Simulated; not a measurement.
# ZnO (P6_3mc): S_O, q = 0, part 2 of 2

Wanted: the geometry of S_O at charge 0 in ZnO (P6_3mc), and the states that it brings. We take a cell of 72 host atoms with 1 O taken out and 1 S put in.

Plane-wave PAW DFT, r2SCAN; relaxation and single points of a defect supercell.

So far: The starting structure; Geometry, r2SCAN.

## Step 3: Single point

Level of this step: plane-wave PAW DFT, r2SCAN; single point of a neutral defect supercell on the structure relaxed with r2SCAN; PAW set soft_1.

The relaxed structure is kept and the sampling changed to a 2×2×2 shifted mesh. This run also reports how far each state near the gap is spread.

The sampling is now a 2×2×2 shifted mesh.

The input, q0.point/input.yaml:

```yaml
crystal:
  checkpoint: "../q0.relax.run"
  host: checkpoint
basis:
  ecutwfc: 500
  xc_grid: 2
hamiltonian:
  xc: r2scan
  pseudopotentials: { kind: paw, paw: { folder: soft_1 } }
kpoints:
  mp_grid: { grid: [2, 2, 2], shift: [0.5, 0.5, 0.5] }
scf:
  occupations: { method: fermi_dirac, width: 0.01 }
  max_iter: 80
output:
  forces: true
  eigenvalues: true
  charged_corrections:
    epsilon: [5.3, 5.3, 5.34]
    static_epsilon: [10.07, 10.07, 10.93]
    defect_position: [0.555556, 0.444444, 0.439946]
  eigenstates: { localisation: true }
  populations: true
  band_densities: [{ bands: [v1, v1] }, { bands: [c1, c1] }]
  write_density: true
  write_potential: true
  volumetric_format: npy
  elf: true
checkpoint:
  read: "../q0.relax.run"
  write: "../q0.point.run"
  compress: false
  write_wavefunctions: false
  write_every: 100000
```

On the command line:

```
> dft run input.yaml --threads 4 --pin off --max-ram 15073MiB --backend cpu --events-out ev --progress --plain --runs-dir out
```

Numbers of over 12 decimals in the logs are rounded to 6 here.

The program printed:

```text
[...]
crystal.checkpoint: the structure is that of <dir>, a `relax` run, at its step 6: its result, under r2scan at a charge of 0 e; 72 atoms read, 0 with a starting moment; crystal.structure_sha256 for this input is
[...]
Crystal: 72 atoms, lattice volume = 850.248 Å³
Basis set: ecut = 500 eV, 21561 PW (Γ), exchange–correlation on 144×144×160 points (8 copies of the dense FFT grid, shifted against one another)
Bands: 396, of which v1, the nominal top of the filled ones, is band 324 counted from 1 (323 counted from 0)
Symmetry: 1 space group operations
[...]
k-points: 4 of 8 (time reversal used)
[...]
Stability of the state it starts from, as read at its close in the unpolarized treatment: not read negative (Ritz values of 1 − χ₀K, real part plus size of imaginary part, from 0.95 to 1.1, by its mixing steps under no symmetry)
[...]
SCF iter   8: F=-140555.231377 eV  HF=-140555.231377 eV  |F-HF|=2.47e-9  |Δ(HF+E_count)|=   1.64e-8  Δρ=7.05e-7  dr2=5.26e-9  dr2_τ=9.26e-11  ethr=1.54e-11  ⟨swp⟩=8.0  Hψ=10370  notcnv=0
SCF 1 converged in 8 iterations: F = -140555.231377 eV  dr2 = 5.26e-9
[...]
SCF converged after 8 iterations
Free energy (F): -140555.231377 eV
[...]
Internal energy: -140555.231377 eV  (E = F + TS)
E sigma→0 (E₀):  -140555.231377 eV
Fermi energy:    8.124758 eV
[...]
--- Forces (eV/Å), atoms counted from 1 ---
  atom   1  Zn    -0.00595236     0.00803263     0.00475924
  atom   2  Zn     0.00779796    -0.00414306     0.00608253
  [... 24 atoms left out ...]
  atom  27  O     -0.00525920     0.00161371    -0.00452398
  [... 2 atoms left out ...]
  atom  30  Zn     0.00903202    -0.00395092     0.00431012
  [... 2 atoms left out ...]
  atom  33  Zn    -0.00878685     0.00683615     0.00207749
  [... 1 atom left out ...]
  atom  35  S      0.00122735    -0.00017608    -0.00299585
  [... 1 atom left out ...]
  atom  37  Zn    -0.00643978     0.00451235    -0.00071338
  atom  38  Zn     0.01146062    -0.00446599     0.00281055
  [... 4 atoms left out ...]
  atom  43  O     -0.00144519    -0.00664652    -0.00679982
  [... 15 atoms left out ...]
  atom  59  O     -0.00497781     0.00131927    -0.00594032
  [... 2 atoms left out ...]
  atom  62  Zn     0.00607964    -0.00617119     0.00713800
  [... 4 atoms left out ...]
  atom  67  O     -0.00323689     0.00378303    -0.00697707
  [... 5 atoms left out ...]
  max |Σ_I F_I| component: 1.01e-2 eV/Å
--- Band table (eV) ---
[...]
[... further k-points left out ...]
--- Löwdin populations: 72 sites ---
  site symbol       q [e]
     0     Zn     10.5154
     1     Zn     10.5165
  [... 24 atoms left out ...]
    26      O      7.3177
  [... 2 atoms left out ...]
    29     Zn     10.5514
  [... 2 atoms left out ...]
    32     Zn     10.5485
  [... 1 atom left out ...]
    34      S      7.1596
  [... 1 atom left out ...]
    36     Zn     10.5181
    37     Zn     10.5514
  [... 4 atoms left out ...]
    42      O      7.3175
  [... 15 atoms left out ...]
    58      O      7.3176
  [... 2 atoms left out ...]
    61     Zn     10.5514
  [... 4 atoms left out ...]
    66      O      7.3177
  [... 5 atoms left out ...]
  spilling = 0.009261 (of n_electrons = 648.000000)
--- Band densities, each state counted as filled ---
  window                                       electrons  max residual (eV)  cut levels
  bands: [v1, v1]                               2.000000             1.0e-9           0
  bands: [c1, c1]                               2.000000             5.9e-5           0
```

Wall time 3.2 min (4 threads of Arm Neoverse V2, shared host); peak memory 7.4 GiB.

In the SCF lines HF is the Harris–Foulkes energy and dr2 the Hartree energy of the density residual, in eV; the loop may stop once dr2 is under the threshold and the program's other checks hold. Hψ counts applications of the Hamiltonian.

Under r2SCAN at a 2×2×2 shifted mesh the largest force component on this structure is 0.01 eV/Å.

From eigenstates.tsv, first k-point; energies on the run's zero. The participation number counts the atoms that a state is spread over, of 72; bands count from 0.

```tsv
spin	band	energy (eV)	occupation	participation	largest share on	share
both	318	6.625	2.00	53.3	O63	0.04
both	319	6.696	2.00	55.9	S35	0.04
both	320	6.740	2.00	41.7	S35	0.09
both	321	6.757	2.00	35.2	S35	0.11
both	322	6.876	2.00	30.4	S35	0.12
both	323	6.968	2.00	25.7	S35	0.13
both	324	9.757	0.00	70.9	O24	0.02
both	325	10.592	0.00	59.6	O48	0.03
both	326	10.677	0.00	58.2	O39	0.03
both	327	10.924	0.00	68.4	O20	0.02
both	328	11.497	0.00	58.0	O52	0.03
```

Under r2SCAN at the first k-point of a 2×2×2 shifted mesh, the highest filled state is spread over 26 of 72 atoms, and the lowest empty one, 2.79 eV above it, is spread over 71 of 72 atoms.

Valence electrons by atom (Löwdin), nearest atoms first, with the excess over far atoms of the same element, which can also hold differences between inequivalent host sites (the log counts sites from 0):

```tsv
atom	distance from the centre (Å)	electrons	excess
S35	0.04	7.160	-
Zn62	2.21	10.551	0.035
Zn30	2.21	10.551	0.035
Zn38	2.22	10.551	0.035
Zn33	2.28	10.549	0.032
Zn37	3.18	10.518	0.001
O59	3.28	7.318	-0.001
O67	3.28	7.318	0.000
```

Smooth density of the highest filled band in the ac plane at fractional y = 0.444, through the centre, with atoms of Zn and O and S within 0.45 Å of it.

Ten steps, logarithmic in the rise over the least value, from '0' (0.00 Å⁻³) to '9' (0.10 Å⁻³), each cell a mean:
```
000135442000134432000135442
100146652000145652000146653
000122221000022121000022121
000000000000000000000000000
000001210000011110000011110
000026741000126741000026751
111115520112125641121014531
121100000122100000221100000
011000000011000000111000000
000000000000000000000000000
111010000112232023211100001
111232232123564255432133133
312478885125787488631368886
312589995225787488641379997
211355453124676377531245464
100110011012443144320011011
000012321001110011100012320
000026751000025641000037751
121115641112148962121025641
122100000122125631222101000
111000000111000000111000000
000000000000000000000000000
000000000000000000000000000
000011110000010010000011011
```
Columns run along a (9.7 Å), rows up along c (10.4 Å). Atoms in or near the plane, at fractional coordinates: Zn at (0.22, 0.25), O at (0.22, 0.44), Zn at (0.22, 0.75), O at (0.22, 0.94), Zn at (0.56, 0.22), S at (0.55, 0.44), Zn at (0.56, 0.75), O at (0.56, 0.94), Zn at (0.89, 0.25), O at (0.89, 0.44), Zn at (0.89, 0.75), O at (0.89, 0.94).

Smooth density of the lowest empty band in the ac plane at fractional y = 0.444, through the centre, with atoms of Zn and O and S within 0.45 Å of it.

Ten steps, logarithmic in the rise over the least value, from '_' (0.03 × 1e-2 Å⁻³) to '@' (3.47 × 1e-2 Å⁻³), each cell a mean:
```
--==--::++%%%%**::--====::==%%%%**::--====::==##%%##::
::----..++@@@@##--::==--..**@@@@%%--::==--..++%%@@%%--
::----::--****==..--==--::--**##++::------::::++**++..
======----....::----====--::::::::----====----::..::--
==========--::--====--======------====----====--::--==
------==--++**------::--====++**--==--::::----==**====
::::::----====--::....::----==++----::....::----==----
......::========--......::--======--::....::--======--
::..::--========--::....::----==--::::..::--========--
--------==========----::::::::::....::::----========--
======----::::----==--::..__......__..--------::::::--
--====::..====::::--::....--++++==::..::--::..--==--..
..--::..++%%%%**......__--++**++**==::__..__--##@@##--
__::....**@@@@**::______--++++==**++::______==%%@@%%==
..::::..--++++--....____::==++++++--..__....::++**++..
--------::::::::--::::..__::--==--..__..::----::::::::
------====------==--::::..............::--====------==
--::------++**------::::::::::::::::::::--==--++**--==
::....::----==----::....::--++**--::::....----====----
......::--====--::......::----==----::....::--====----
::::::::--====--::....::--========--::....::--======--
--------------------------==========------------------
==++====--::::::--========----------======----::::::--
==++==--..----::::==++==--::::--::::======--..----::::
```
Columns run along a (9.7 Å), rows up along c (10.4 Å). Atoms in or near the plane, at fractional coordinates: Zn at (0.22, 0.25), O at (0.22, 0.44), Zn at (0.22, 0.75), O at (0.22, 0.94), Zn at (0.56, 0.22), S at (0.55, 0.44), Zn at (0.56, 0.75), O at (0.56, 0.94), Zn at (0.89, 0.25), O at (0.89, 0.44), Zn at (0.89, 0.75), O at (0.89, 0.94).

Valence density in the ac plane at fractional y = 0.444, through the centre, with atoms of Zn and O and S within 0.45 Å of it. It is the smooth field of the valence electrons, not physical close to the nuclei.

Values in e/Å³, 13 rows by 16 columns, each cell a mean:
```
 0  0  1  6  3  0  0  1  4  4  1  0  0  2  6  2
 0  0  1  2  1  0  0  0  2  2  0  0  0  1  2  1
 0  0  1  8  2  0  0  0  4  4  0  0  0  2  8  1
 0  0  1 14  4  0  0  0  9 12  1  0  0  3 15  2
 0  0  0  0  0  0  0  0  0  0  0  0  0  0  0  0
 0  0  0  0  0  0  0  0  0  0  0  0  0  0  0  0
 0  0  1  3  1  0  0  1  1  1  1  0  0  1  3  1
 0  0  1  5  2  0  0  1  1  1  1  0  0  2  5  1
 0  0  0  1  1  0  0  0  1  1  0  0  0  0  1  0
 0  0  1 18  7  0  0  0  6  8  0  0  0  4 20  2
 0  0  0  2  1  0  0  0  7  8  1  0  0  1  3  0
 0  0  0  0  0  0  0  0  0  0  0  0  0  0  0  0
 0  0  0  1  0  0  0  0  0  0  0  0  0  0  1  0
```
Columns run along a (9.7 Å), rows up along c (10.4 Å). Atoms in or near the plane, at fractional coordinates: Zn at (0.22, 0.25), O at (0.22, 0.44), Zn at (0.22, 0.75), O at (0.22, 0.94), Zn at (0.56, 0.22), S at (0.55, 0.44), Zn at (0.56, 0.75), O at (0.56, 0.94), Zn at (0.89, 0.25), O at (0.89, 0.44), Zn at (0.89, 0.75), O at (0.89, 0.94).

From the caveats of place-levels on the r2SCAN run of this state at a 2×2×2 shifted mesh, each cut to its opening words:

- charge 0: its displacements don't fall off away from the defect: farther atoms stand 0.025 Å off the host's places

## Step 4: Outcome

- charge: 0
- total moment: none, the run has no spin polarisation
- energy gained in the first finished relaxation of this state as set up: 3.34 eV, from the randomly displaced start
- largest displacement from the ideal sites: 0.30 Å
- neighbours of S35: Zn 2.22, Zn 2.22, Zn 2.22, Zn 2.25, Zn 3.22, O 3.28, O 3.28, O 3.28, O 3.28, O 3.28, O 3.29, O 3.29, O 3.29, O 3.29 Å
- move of S35 off its site: 0.03 Å
- highest filled state at the first k-point: spread over 26 of 72 atoms
- lowest empty state at the first k-point: 2.79 eV above it, spread over 71 of 72 atoms

In words: At charge 0 the cell relaxes by 3.34 eV from its start (a figure that depends in part on that start) in its first finished relaxation; after the last one (r2SCAN) atoms stand up to 0.30 Å from the ideal sites; at the first k-point the highest filled state is spread over 26 of 72 atoms and the lowest empty one lies 2.79 eV above it. place-levels (r2SCAN) holds charge 0 at 0 μB, and puts (+1/0) at 0.00 eV (with band filling) and (0/−1) at 1.26 eV (with band filling) above the valence top, with a gap of 1.23 eV. The energy fell by 3.342 eV from the randomly displaced start; against the sites as typed, Zn33 ends farthest off, by 0.30 Å, once the mean shift is taken out. What this leaves open: r2SCAN makes the gap too small and tends to spread out bound carriers.

[Logs are printed without paths, hosts, clocks, repeated set-up lines and the standing remarks that a program may print on its own settings, such as how far it seeks lower states.]

[Hosts, paths, dates, database ids (printed as entryN), source tags and the programs' standing remarks are cut or masked in the printed files.]

[A defect's name tells the site on which it was built; relaxed atoms can leave that site.]

[For some hosts the program warned that the k-mesh of the response run may be too coarse for force constants and the static dielectric constant; such warnings are not shown here.]
